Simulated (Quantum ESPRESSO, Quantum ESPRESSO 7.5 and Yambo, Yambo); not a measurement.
# Beyond one shot: Mg2Ge (Fm-3m)

Aim: iterate the self-energy on Mg2Ge (Fm-3m) and follow the gap from cycle to cycle.

Method: PBE and many-body steps on it, plane waves, in Quantum ESPRESSO 7.5 and Yambo 5.3.0.

The database entry behind the starting cell differs from later determinations by our own check (0.1 to 0.3 % short, probably kX units), so it need not match the best structure at ambient conditions.

### Step 1. The structure

Symmetry: Fm-3m, No. 225, cubic system. Conventional cell: a = 6.378 Å, b = 6.378 Å, c = 6.378 Å, α = 90.00°, β = 90.00°, γ = 90.00°. Mg has 4 Ge at 2.76 Å nearest. Nearest to Ge lie 8 Mg at 2.76 Å. Farther neighbours are not listed.

The cell and positions come from the Crystallography Open Database and are kept as given unless a step says otherwise.

### Step 2. Empty states on the mesh, 4×4×4 mesh, 47 bands

This step: Quantum ESPRESSO 7.5; DFT, PBE, plane waves, norm-conserving pseudopotentials.

The sums over transitions need many empty states on a uniform mesh; this step solves for them.

Input file pw.in:

```
&control
  calculation = 'nscf'
  prefix = 'x'
  outdir = 'o'
  pseudo_dir = 'pseudo'
/
&system
  ibrav = 0
  nat = 3
  ntyp = 2
  ecutwfc = 76.0
  nbnd = 47
  force_symmorphic = .true.
/
&electrons
  conv_thr = 1e-9
  electron_maxstep = 80
  diago_full_acc = .true.
  diago_thr_init = 5e-6
/
ATOMIC_SPECIES
  Mg 24.305 Mg.upf
  Ge 72.63 Ge.upf
CELL_PARAMETERS angstrom
  0.0000000000 3.1890000000 3.1890000000
  3.1890000000 0.0000000000 3.1890000000
  3.1890000000 3.1890000000 -0.0000000000
ATOMIC_POSITIONS crystal
  Mg 0.2500000000 0.2500000000 0.2500000000
  Mg 0.7500000000 0.7500000000 0.7500000000
  Ge 0.0000000000 0.0000000000 0.0000000000
K_POINTS automatic
  4 4 4 0 0 0
```

Launch:

```sh
$ OMP_NUM_THREADS=1 mpirun -n 4 pw.x -nk 4 -in pw.in > pw.out
```

The log of the run:

```text
Program PWSCF v.7.5 starts

     This program is part of the open-source Quantum ESPRESSO suite
     for quantum simulation of materials; please cite
         "P. Giannozzi et al., J. Phys.:Condens. Matter 21 395502 (2009);
         "P. Giannozzi et al., J. Phys.:Condens. Matter 29 465901 (2017);
         "P. Giannozzi et al., J. Chem. Phys. 152 154105 (2020);
     in publications or presentations arising from this work. More details at

     Atomic positions and unit cell read from directory:
     o/x.save/

     Message from routine setup:
[...]
16.1055  16.1055  17.3015  21.0757  23.0705  23.0705  23.1715  23.1715
    23.2625  25.6211  26.7473  27.4521  27.4521  28.3464  28.3464  29.9207
    30.2443  30.2443  31.5514  31.5514  32.3391  32.7633  35.0388

          k = 0.3536 0.0000 0.0000 (  4865 PWs)   bands (ev):

     [... further k-points ...]

     highest occupied, lowest unoccupied level (ev):     7.2526    7.3845

     XML data file, pseudopotentials, collected wavefunctions

=------------------------------------------------------------------------------=
   JOB DONE.
=------------------------------------------------------------------------------=
```

Elapsed: 3.5 s, on 4 MPI ranks of Arm Neoverse V1, shared host; peak memory 0.26 GiB.

This step gave:

```
gap                                                           : 0.1319 eV
k of the valence top                                          : 0, 0, 0
k of the conduction bottom                                    : 0, -0.5, -0.5
least direct gap                                              : 1.042 eV
k points computed                                             : 8
lowest point of the top converged band, above the valence top : 27.42 eV
```

On this mesh the gap is 0.132 eV.

The density comes from a self-consistent run that is not shown.

### Step 3. Conversion and set-up

This step: Yambo 5.3.0; conversion and set-up on PBE, plane waves, norm-conserving pseudopotentials.

The states are converted to the many-body program's format and the q mesh is built.

Launch:

```sh
$ (cd o/x.save; p2y > p2y.log; mv SAVE ../..); yambo > setup.log
```

The log of the run:

```text
 Yambo, version 5.3.0

 [02] CORE Variables Setup
 =========================

  [02.01] Unit cells
  ==================

  Cell kind             :  FCC
  Atoms in the cell     :  Mg  Ge
  number of Mg atoms    :  2
  number of Ge atoms    :  1

  List of atomic masses
  Mass of Mg    :  24.30500
  Mass of Ge    :  72.63000

  List of atomic coordinates    : [cc]
  Mg1       :  3.013168  3.013168  3.013168  order 1
  Mg2       :  9.039505  9.039505  9.039505  order 2
  Ge1       :  0.000000  0.000000  0.000000  order 3

[...]
==========================================

 IBZ Q-points                                      :   8
 BZ  Q-points                                      :   64

 K/Q-points units:
 rlu = crystal or reduced units; cc = cartesian coordinates; iku = interal k-units

 Q [1]          [rlu]:  0.000000  0.000000  0.000000
 Q [2]          [rlu]: -0.35706E-16 -0.79505E-17  0.25000
 Q [3]          [rlu]:  0.15901E-16  0.15901E-16 -0.50000
[...]
Q [7]          [rlu]:  0.20865E-16 -0.50000     -0.50000
 Q [8]          [rlu]:  0.250000 -0.500000 -0.250000

  [03.01] X indexes
  =================

   [03.01.01] Sigma indexes
   ========================

 [06] Game Over & Game summary
```

### Step 4. G0W0

Now the one-shot GW correction: screening in the RPA, then the self-energy of the levels asked for.

This step: G0W0 on PBE, plane waves, norm-conserving pseudopotentials.

Input file gw1.in:

```
HF_and_locXC
gw0
dyson
ppa
em1d
rim_cut
RandQpts= 1000000
RandGvec= 1 RL
EXXRLvcs= 76 Ry
VXCRLvcs= 304 Ry
Chimod= "HARTREE"
% BndsRnXp
 1 | 47 |
%
NGsBlkXp= 5 Ry
% LongDrXp
 1 | 1 | 1 |
%
% GbndRnge
 1 | 47 |
%
DysSolver= "n"
ExtendOut
PPAPntXp= 27.21138 eV
% QPkrange
 1 | 8 | 14 | 22 |
%
```

Launch:

```sh
$ OMP_NUM_THREADS=1 mpirun -n 4 yambo -F gw1.in -J gw1 -C gw1 > gw1.log
```

The log of the run:

```text
 Yambo, version 5.3.0

 [02] CORE Variables Setup
 =========================

  [... cell, symmetries and grids as in the set-up ...]

  [02.05] Energies & Occupations
  ==============================

  [X] === General ===
  [X] Electronic Temperature                        :  0.000000  0.000000 [eV K]
  [X] Bosonic    Temperature                        :  0.000000  0.000000 [eV K]
  [X] Finite Temperature mode                       : no
  [X] El. density                                   :  0.52419E+24 [cm-3]
  [X] Fermi Level                                   :  7.252643 [eV]

  [X] === Gaps and Widths ===
  [X] Conduction Band Min                           :  0.131851 [eV]
  [X] Valence Band Max                              :  0.000000 [eV]
  [X] Filled Bands                                  :  17
  [X] Empty Bands                                   :   18   47
  [X] Direct Gap                                    :  1.041697 [eV]
  [X] Direct Gap localized at k                     :  1
  [X] Indirect Gap                                  :  0.131851 [eV]
  [X] Indirect Gap between kpts                     :   1   7
  [X] Last valence band width                       :  2.718663 [eV]
  [X] 1st conduction band width                     :  2.647156 [eV]

 [03] Transferred momenta grid and indexing
 ==========================================

 IBZ Q-points                                      :   8
 BZ  Q-points                                      :   64

 K/Q-points units:
 rlu = crystal or reduced units; cc = cartesian coordinates; iku = interal k-units

 Q [1]          [rlu]:  0.000000  0.000000  0.000000
 Q [2]          [rlu]: -0.35706E-16 -0.79505E-17  0.25000
 Q [3]          [rlu]:  0.15901E-16  0.15901E-16 -0.50000
 Q [4]          [rlu]: -0.10433E-16  0.25000      0.25000
 Q [5]          [rlu]: -0.12489E-16  0.25000      0.50000
 Q [6]          [rlu]:  0.13632E-16  0.25000     -0.25000
 Q [7]          [rlu]:  0.20865E-16 -0.50000     -0.50000
 Q [8]          [rlu]:  0.250000 -0.500000 -0.250000

 [04] Coloumb potential Random Integration (RIM)
 ===============================================

  [04.01] RIM initialization
  ==========================

  * Diagonal components only detected *

  8 x (sBL volume)        :  0.070837 [a.u.]
  sBZ random points       :  1000000
  Points outside the sBZ  :   7968281
  RL volume               :  0.566695 [a.u.]
  Integrated volume       :  0.568951 [a.u.]

  [04.02] RIM integrals
  =====================

  Gamma point sphere radius             :  0.075053 [a.u.]
  Points outside the sphere             :   800476
  [Int_sBZ(q=0) 1/q^2]*(Vol_sBZ)^(-1/3) =:  7.776341
                                 should be <:  7.795600

  Summary of Coulomb integrals for non-metallic bands |Q|[au] RIM/Bare

  Q [1] 0.100000E-4 0.997530 * Q [2] 0.225734 1.069186
  Q [4] 0.260655 1.068537 * Q [6] 0.368622 1.029949
  Q [5] 0.432248 1.023412 * Q [3] 0.451468 1.020404
  Q [7] 0.521311 1.016961 * Q [8] 0.582843 1.014075

 [05] Dipoles
 ============

  [05.01] Setup: observables and procedures
  =========================================

 [06] Dynamic Dielectric Matrix (PPA)
 ====================================

 [WR./gw1//ndb.pp]---------------------------------------------------------------
  Brillouin Zone Q/K grids (IBZ/BZ)                :    8   64    8   64
  RL vectors                                       :   5961 [WF]
  Coulomb cutoff potential                         : none
  Electronic Temperature                           :  0.000000 [K]
  Bosonic    Temperature                           :  0.000000 [K]
  PPA    diel. fun.  energies                      : Perdew, Burke & Ernzerhof(X)+Perdew, Burke & Ernzerhof(C)
  wavefunctions                                    : Perdew, Burke & Ernzerhof(X)+Perdew, Burke & Ernzerhof(C)
  Global Gauge                                     : length
  X matrix size                                    :   89
  X band range                                     :    1   47
  X e/h energy range                               : -1.000000 -1.000000 [eV]
  X Time ordering                                  : R
  X Hxc Kernel                                     : HARTREE
  X Drude frequency                                :  0.000000  0.000000
  X poles                                          :  100.0000 [o/o]
  RL vectors in the sum                            :   5961
  [r,Vnl] included                                 : yes
  Field direction                                  :  0.577350E-5  0.577350E-5  0.577350E-5
  BZ energy Double Grid                            : no
  BZ energy DbGd points                            : 0
  BZ Q point size factor                           : -1.000000
  X Optical Averaged directions                    : none

 [07] Local Exchange-Correlation + Non-Local Fock
 ================================================

 [VXC] Plane waves :   39189
 [EXS] Plane waves :   4957

 QP @ state[ 1 ] K range:   1   8
 QP @ state[ 1 ] b range:  14  22

 [xc] Functional : Perdew, Burke & Ernzerhof(X)+Perdew, Burke & Ernzerhof(C)
 [xc] LIBXC used to calculate xc functional
  PP Number of Atomic Species                      :  2
  NLCC RL compoments                               :   39189
  PP Number of Atomic Species                      :  2
  NLCC RL compoments                               :   39189

 [xc] E_xc :  -25.80075 [Ha]
      E_xc :  -51.60151 [Ry]

  Local XC kind (lXC) : Perdew, Burke & Ernzerhof(X)+Perdew, Burke & Ernzerhof(C)
  Non-Local XC kind (nlXC) : Hartree-Fock

  Corrections @ K [1] :  [eV]
 <14|nlXC|14> = -17.46520 -0.17389E-16 <14|lXC|14> = -11.16766 -0.48698E-20
 <15|nlXC|15> = -12.69663 -0.43188E-17 <15|lXC|15> = -10.91722 -0.18881E-15
 <16|nlXC|16> = -12.69644 -0.64424E-17 <16|lXC|16> = -10.91715 -0.89760E-20
 <17|nlXC|17> = -12.69626  0.81767E-17 <17|lXC|17> = -10.91712 -0.56128E-20
 <18|nlXC|18> = -7.348225 -0.48981E-18 <18|lXC|18> = -10.91969 -0.20544E-19
 <19|nlXC|19> = -5.442138 -0.24111E-17 <19|lXC|19> = -9.674429 -0.37762E-15
[...]
Corrections @ K [2] :  [eV]
[...]
Corrections @ K [3] :  [eV]
[...]
Corrections @ K [4] :  [eV]
[...]
Corrections @ K [5] :  [eV]
[...]
[... 2 further k-points ...]
  Corrections @ K [8] :  [eV]
[...]
<20|nlXC|20> = -5.610903 -0.24631E-17 <20|lXC|20> = -10.06281  0.82606E-16
 <21|nlXC|21> = -5.610799  0.19130E-18 <21|lXC|21> = -10.06280 -0.38317E-16
 <22|nlXC|22> = -4.647043  0.11683E-17 <22|lXC|22> = -9.971330 -0.59007E-16

  [07.01] Hartree-Fock occupations report
  =======================================

  [Hartree-Fock] === General ===
  [Hartree-Fock] Electronic Temperature             :  0.000000  0.000000 [eV K]
  [Hartree-Fock] Bosonic    Temperature             :  0.000000  0.000000 [eV K]
  [Hartree-Fock] Finite Temperature mode            : no
  [Hartree-Fock] El. density                        :  0.52419E+24 [cm-3]
  [Hartree-Fock] Fermi Level                        :  7.252643 [eV]

  [Hartree-Fock] === Gaps and Widths ===
  [Hartree-Fock] Conduction Band Min                :  3.418216 [eV]
  [Hartree-Fock] Valence Band Max                   : -1.779132 [eV]
  [Hartree-Fock] Filled Bands                       :  17
  [Hartree-Fock] Empty Bands                        :   18   47
  [Hartree-Fock] Direct Gap                         :  6.392294 [eV]
  [Hartree-Fock] Direct Gap localized at k          :  1
  [Hartree-Fock] Indirect Gap                       :  5.197348 [eV]
  [Hartree-Fock] Indirect Gap between kpts          :   1   7
  [Hartree-Fock] Last valence band width            :  3.161641 [eV]
  [Hartree-Fock] 1st conduction band width          :  2.825242 [eV]

 [08] Dyson equation: Newton solver
 ==================================

  [08.01] G0W0 (W PPA)
  ====================

  [  GW  ] Bands range     :    1   47
  [GW/PPA] G damping       :  0.100000 [eV]

  QP @ state[ 1 ] K range:   1   8
  QP @ state[ 1 ] b range:  14  22

   Sc/G bands                                       :    1   47
   Sc/G damping                                     :  0.100000 ev
   Sc bands terminator                              : no
   Sx RL components                                 :   4957

   QP @ state[ 1 ] K range                          :   1   8
   QP @ state[ 1 ] b range                          :  14  22
   GF energies kind                                 : Perdew, Burke & Ernzerhof(X)+Perdew, Burke & Ernzerhof(C)
   GF WF`s kind                                     : Perdew, Burke & Ernzerhof(X)+Perdew, Burke & Ernzerhof(C)
   Xs energies kind                                 : Perdew, Burke & Ernzerhof(X)+Perdew, Burke & Ernzerhof(C)
   Xs WF`s kind                                     : Perdew, Burke & Ernzerhof(X)+Perdew, Burke & Ernzerhof(C)

 [11] Game Over & Game summary
```

Numbers from this step:

```yaml
g0w0_gap_on_the_mesh: 0.6519 eV
starting_gap_on_the_mesh: 0.1319 eV
k_of_the_valence_top: 0, 0, 0
k_of_the_conduction_bottom: 0, -0.5, -0.5
least_direct_g0w0_gap_on_the_computed_points: 1.726 eV
z_at_the_valence_top: 0.7780
z_at_the_conduction_bottom: 0.7881
```

The gap on the mesh goes from 0.13 eV to 0.65 eV, a correction of +0.52 eV.

### Step 5. evGW0, cycle 1

This step: evGW0 on PBE, plane waves, norm-conserving pseudopotentials.

gw2.in, as its differences from gw1.in of step 4:

```diff
@@ -27 +27,2 @@
 %
+GfnQPdb= "E < ./gw1/ndb.QP"
```

Launch:

```sh
$ OMP_NUM_THREADS=1 mpirun -n 4 yambo -F gw2.in -J gw2,gw1_W -C gw2 > gw2.log
```

The log of the run:

```text
 Yambo, version 5.3.0

 [02] CORE Variables Setup
 =========================

  [... cell, symmetries and grids as in the set-up ...]

  [02.05] Energies & Occupations
  ==============================

  [X] === General ===
  [X] Electronic Temperature                        :  0.000000  0.000000 [eV K]
  [X] Bosonic    Temperature                        :  0.000000  0.000000 [eV K]
  [X] Finite Temperature mode                       : no
  [X] El. density                                   :  0.52419E+24 [cm-3]
  [X] Fermi Level                                   :  7.252643 [eV]

  [X] === Gaps and Widths ===
  [X] Conduction Band Min                           :  0.131851 [eV]
  [X] Valence Band Max                              :  0.000000 [eV]
  [X] Filled Bands                                  :  17
  [X] Empty Bands                                   :   18   47
  [X] Direct Gap                                    :  1.041697 [eV]
  [X] Direct Gap localized at k                     :  1
  [X] Indirect Gap                                  :  0.131851 [eV]
  [X] Indirect Gap between kpts                     :   1   7
  [X] Last valence band width                       :  2.718663 [eV]
  [X] 1st conduction band width                     :  2.647156 [eV]

 [03] Transferred momenta grid and indexing
 ==========================================

 IBZ Q-points                                      :   8
 BZ  Q-points                                      :   64

 K/Q-points units:
 rlu = crystal or reduced units; cc = cartesian coordinates; iku = interal k-units

 Q [1]          [rlu]:  0.000000  0.000000  0.000000
 Q [2]          [rlu]: -0.35706E-16 -0.79505E-17  0.25000
 Q [3]          [rlu]:  0.15901E-16  0.15901E-16 -0.50000
[...]
[G+QP] Indirect Gap                               :  0.651893 [eV]
  [G+QP] Indirect Gap between kpts                  :   1   7
  [G+QP] Last valence band width                    :  2.728096 [eV]
  [G+QP] 1st conduction band width                  :  2.606797 [eV]

  [coarse-grid] Minimum Bare Gap        [ev]:  0.131851
  [coarse-grid] Minimum Gap Correction  [ev]:  0.520042

  Eqp @ K [1]
  -72.97095 -72.96818 -41.17447 -41.17447 -41.17447 -41.16130 -41.16130 -41.16130
   -22.7752     -22.7752     -22.7752     -22.7562     -22.7562     -9.39923    -0.189670E-3   0.00000
  -0.320421E-4   1.72576      3.71229      3.71258      3.71173      7.03405      6.83323      6.86284
[...]
Eqp @ K [2]
[...]
Eqp @ K [3]
[...]
Eqp @ K [4]
[...]
Eqp @ K [5]
[...]
[... 2 further k-points ...]
  Eqp @ K [8]
[...]
11.48684  12.22134  12.80263  13.18130  13.18130  15.84214  15.84214  16.15377
   17.11690  17.61804  17.81453  19.44231  19.44231  19.72220  20.43517  20.43517

 [07] Dipoles
 ============

  [07.01] Setup: observables and procedures
  =========================================

 [08] Dynamic Dielectric Matrix (PPA)
 ====================================

   Sc/G bands                                       :    1   47
   Sc/G damping                                     :  0.100000 ev
   Sc bands terminator                              : no
   Sx RL components                                 :   4957

   QP @ state[ 1 ] K range                          :   1   8
   QP @ state[ 1 ] b range                          :  14  22
   GF energies kind                                 : Perdew, Burke & Ernzerhof(X)+Perdew, Burke & Ernzerhof(C)+ E < ./gw1/ndb.QP + @E Fit
   GF WF`s kind                                     : Perdew, Burke & Ernzerhof(X)+Perdew, Burke & Ernzerhof(C)
   Xs energies kind                                 : Perdew, Burke & Ernzerhof(X)+Perdew, Burke & Ernzerhof(C)
   Xs WF`s kind                                     : Perdew, Burke & Ernzerhof(X)+Perdew, Burke & Ernzerhof(C)

 [13] Game Over & Game summary
```

Numbers from this step:

* quasiparticle gap on the mesh: 0.7080 eV
* gap of the density functional on the mesh: 0.1319 eV
* k of the valence top: 0, 0, 0
* k of the conduction bottom: 0, -0.5, -0.5
* least direct quasiparticle gap on the computed points: 1.801 eV
* Z at the valence top: 0.7807
* Z at the conduction bottom: 0.7969

Against G0W0 in Yambo (4×4×4 mesh, 47 bands, screening to 68 eV, Godby-Needs plasmon pole), the gap moves by +0.056 eV.

The program's own table gives 0.814 eV, which is too large where the input levels are shifted: this version takes Σc at the unshifted level E₀, yet steps from the shifted one. The value above is the Newton step from E₀, E₀ + Z(Σc + Σx − Vxc), rebuilt from the printed columns.

### Step 6. evGW0, cycle 2

The corrected levels of the last cycle go back in.

gw3.in, as its differences from gw2.in of step 5:

```diff
@@ -27,2 +27,2 @@
 %
-GfnQPdb= "E < ./gw1/ndb.QP"
+GfnQPdb= "E < ./gw2_fix/ndb.QP"
```

Launch:

```sh
$ OMP_NUM_THREADS=1 mpirun -n 4 yambo -F gw3.in -J gw3,gw1_W -C gw3 > gw3.log
```

The log of the run:

```text
 Yambo, version 5.3.0

 [02] CORE Variables Setup
 =========================

  [... cell, symmetries and grids as in the set-up ...]

  [02.05] Energies & Occupations
  ==============================

  [X] === General ===
  [X] Electronic Temperature                        :  0.000000  0.000000 [eV K]
  [X] Bosonic    Temperature                        :  0.000000  0.000000 [eV K]
  [X] Finite Temperature mode                       : no
  [X] El. density                                   :  0.52419E+24 [cm-3]
[...]
Sx RL components                                 :   4957

   QP @ state[ 1 ] K range                          :   1   8
   QP @ state[ 1 ] b range                          :  14  22
   GF energies kind                                 : Perdew, Burke & Ernzerhof(X)+Perdew, Burke & Ernzerhof(C)+ E < ./gw1/ndb.QP + @E Fit+ E < ./gw2_fix/
   GF WF`s kind                                     : Perdew, Burke & Ernzerhof(X)+Perdew, Burke & Ernzerhof(C)
   Xs energies kind                                 : Perdew, Burke & Ernzerhof(X)+Perdew, Burke & Ernzerhof(C)
   Xs WF`s kind                                     : Perdew, Burke & Ernzerhof(X)+Perdew, Burke & Ernzerhof(C)

 [13] Game Over & Game summary
```

This step gave:

- quasiparticle gap on the mesh: 0.7145 eV
- gap of the density functional on the mesh: 0.1319 eV
- k of the valence top: 0, 0, 0
- k of the conduction bottom: 0, -0.5, -0.5
- least direct quasiparticle gap on the computed points: 1.810 eV

Against the cycle before, the gap moves by +0.007 eV.

The program's own table gives 0.831 eV, which is too large where the input levels are shifted: this version takes Σc at the unshifted level E₀, yet steps from the shifted one. The value above is the Newton step from E₀, E₀ + Z(Σc + Σx − Vxc), rebuilt from the printed columns.

(Part 1 of 2 ends here.)

[Paths, hosts, dates, memory and timing lines, banners, echoed tables and standing remarks are left out of the program output.]

[Logs are printed without paths, hosts, clocks, repeated set-up lines and the standing remarks that a program may print on its own settings, such as how far it seeks lower states.]

[Runs of the session that timed out or met a known fault of the program may be left out.]

[Hosts, paths, dates, database ids (printed as entryN), source tags and the programs' standing remarks are cut or masked in the printed files.]
